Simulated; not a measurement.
# Which way do the moments of EuGa4 point?

Aim: the direction that the moments of EuGa4 prefer, and how far the answer is converged.

Method: PBEsol with U = 6 eV on Eu f; plane-wave spin-polarised DFT, collinear, default PAW files, self-consistent single point.

Report form: the programs' logs are mostly left out.

The database entry behind the starting cell differs from later determinations by our own check (about 0.5 % long), so it need not match the best structure at ambient conditions.

**1. Set-up**

Symmetry: I4/mmm, No. 139, tetragonal system. Conventional cell: a = 4.420 Å, b = 4.420 Å, c = 10.720 Å, α = 90.00°, β = 90.00°, γ = 90.00°. Nearest to Eu lie 16 Ga at 3.38 to 3.47 Å. Nearest to Ga lie 8 Ga at 2.61 to 3.13 Å and 4 Eu at 3.47 Å. Ga has 5 Ga at 2.57 to 2.61 Å and 4 Eu at 3.38 Å nearest. Farther neighbours are not listed.

**2. Self-consistent state**

The anisotropy is taken about the antiferromagnetic state from the start «antiferro q=(1/2,1/2,1/2) +−», the lowest with moments of 3 typed orders that finished (1 did not); other orders were not tried. Wavevectors q are in fractions of the reciprocal vectors of the smallest cell of the crystal, not of the conventional one.

The input, input.yaml:

```yaml
crystal:
  lattice:
    - [-4.42, 4.42, 10.72]
    - [0.0, 0.0, 10.72]
    - [0.0, 4.42, 0.0]
  atoms:
    - { symbol: Eu, position: [0.0, 0.0, 0.0], spin: 7.0 }
    - { symbol: Eu, position: [0.5, 0.0, 0.0], spin: -7.0 }
    - { symbol: Ga, position: [0.0, 0.25, 0.5] }
    - { symbol: Ga, position: [0.5, 0.25, 0.5] }
    - { symbol: Ga, position: [0.5, 0.75, 0.5] }
    - { symbol: Ga, position: [0.0, 0.75, 0.5] }
    - { symbol: Ga, position: [0.0, 0.38, 0.0] }
    - { symbol: Ga, position: [0.5, 0.38, 0.0] }
    - { symbol: Ga, position: [0.0, 0.62, 0.0] }
    - { symbol: Ga, position: [0.5, 0.62, 0.0] }
magnetization:
  spin_polarized: true
kpoints:
  mp_grid: { grid: [7, 14, 14] }
hamiltonian:
  xc: pbesol
  hubbard: { sites: [{ species: Eu, l: f, u_eff: 6.0 }] }
scf:
  occupations: { method: fermi_dirac, width: 0.15 }
  lower_state_search: "off"
checkpoint:
  write: ground.run
  compress: false
  write_wavefunctions: false
  write_every: 100000
```

Launch:

```
> dft run input.yaml --threads 4 --pin off --max-ram 8192MiB --backend cpu --events-out ev --progress --plain --runs-dir out
```

The job ended after 2.3 min (4 threads of Arm Neoverse V2, shared host; peak memory 4.1 GiB; 9.3 min of CPU time).

Site moment by atom:

| atom | site moment (μB) |
| --- | --- |
| Eu1 | 6.96 |
| Eu2 | -6.96 |
| Ga3 | 0.00 |
| Ga4 | 0.00 |
| Ga5 | 0.00 |
| Ga6 | 0.00 |
| Ga7 | 0.00 |
| Ga8 | 0.00 |
| Ga9 | 0.00 |
| Ga10 | 0.00 |

**3. Anisotropy on a 6×12×12 mesh**

Without spin–orbit coupling the computed energy does not depend on the moments' direction. This run adds it in second variation and turns the moments along several directions.

Edit input.yaml of step 2 so:

```diff
@@ -26,6 +26,8 @@
   lower_state_search: "off"
+output:
+  eigenstates:
+    nscf_kmesh: { grid: [6, 12, 12] }
+    top_band: c207
+    magnetocrystalline_anisotropy: {}
 checkpoint:
-  write: ground.run
-  compress: false
-  write_wavefunctions: false
-  write_every: 100000
+  read: ground.run
```

Wall time 10 min (4 threads); peak memory 4.7 GiB.

This step gave:

```yaml
free_energy: -47278.6552 eV
symmetry_operations: 16
final_state: antiferromagnetic
electrons_in_the_hubbard_shells: 6.975, 6.975 electrons
kernel_scale: 1.004
goldstone_residual: 0.01113
uniaxial_constants_k1_k2: 0.1195, -0.001477 meV
k1_k2_by_tetrahedra: 0.1654, -0.003977 meV
```

Force theorem, second variation; meV a cell from the first direction. Anisotropy, by row:

| x | y | z | energy (meV) | energy tetrahedra (meV) | beyond first order (meV) | spread (meV) | spread tetrahedra (meV) | on atom Eu1 (meV) | on atom Eu2 (meV) | on atom Ga3 (meV) | on atom Ga4 (meV) | on atom Ga5 (meV) |
| --- | --- | --- | --- | --- | --- | --- | --- | --- | --- | --- | --- | --- |
| 0 | 0 | 1 | 0 | 0 | 0.2121 | 0 | 0 | 0 | 0 | 0 | 0 | 0 |
| -0.7071 | 0.7071 | 0 | 0.1167 | 0.1589 | 0.2086 | 0.09389 | 0.1375 | 0.05984 | 0.05984 | 0.005154 | 0.005154 | 0.005154 |
| -1 | 0 | 0 | 0.1193 | 0.1638 | 0.2082 | 0.09921 | 0.1537 | 0.06261 | 0.06261 | 0.005017 | 0.005017 | 0.005017 |
| -0.5 | 0.5 | 0.7071 | 0.05906 | 0.08107 | 0.2069 | 0.04865 | 0.09041 | 0.02985 | 0.02985 | 0.002718 | 0.002718 | 0.002718 |

Energies count from the first direction. The columns «spread» are the scatter between sub-meshes. A cell here is the cell of the run, with 10 atoms. «Beyond first order» is the run's estimate of what its approximation leaves out. The last columns give the parts found on single atoms (the first five of 10), which need not add up to the whole.

The directions spread over 0.119 meV a cell, the easiest of those tried, (0.00, 0.00, 1.00), lying 0° from the conventional c axis. The largest of the run's measures of uncertainty (scatter between sub-meshes where computed, gap between the sums, terms beyond first order) is 0.212 meV.

**4. Anisotropy on a 12×24×24 mesh**

Differences of this size are sensitive to the sampling, so the pass is repeated on another mesh.

Edit input.yaml of step 3 so:

```diff
@@ -28,3 +28,3 @@
   eigenstates:
-    nscf_kmesh: { grid: [6, 12, 12] }
+    nscf_kmesh: { grid: [12, 24, 24] }
     top_band: c207
```

Wall time 1.4 s (4 threads); peak memory 0.26 GiB.

The run ended with an error.

The program's message: “Error: memory limit exceeded: the `pass consumer` phase of `eigenstates` needs 14.43 GiB against the run's memory maximum of 8.00 GiB; largest carriers: PAW projections, building 9.66 GiB, table of ei …”

The program's reason: memory limit exceeded: the `pass consumer` phase of `eigenstates` needs 14.43 GiB against the run's memory maximum of 8.00 GiB.

**5. What came out**

```yaml
spread_of_the_directions_energies: 0.119 meV a cell
largest_measure_of_uncertainty: 0.212 meV
```

**Reading.** The easy direction is not determined: the directions spread over 0.119 meV a cell, while its error estimate, its scatter between sub-meshes or the gap between its two sums reaches 0.212 meV. One mesh alone gave a result, so convergence is untested.

What this leaves open: The dipole–dipole energy is not included. The cell is a database entry; whether it is the phase that this substance takes at low temperature was not checked, so the results belong to this structure alone. The program's own search for lower states was off in the run that this rests on. The 4f shell is half filled, so it carries no orbital moment to first order.

[Logs and program files are shortened in this print: banners, set-up blocks, solver, clock and traceback lines can be left out without a mark of their own.]

[Logs are printed without paths, hosts, clocks, repeated set-up lines and the standing remarks that a program may print on its own settings, such as how far it seeks lower states.]

[Hosts, paths, dates, database ids (printed as entryN), source tags and the programs' standing remarks are cut or masked in the printed files.]

[Where a cell is said to come from a database of computed structures, the database is the Materials Project.]
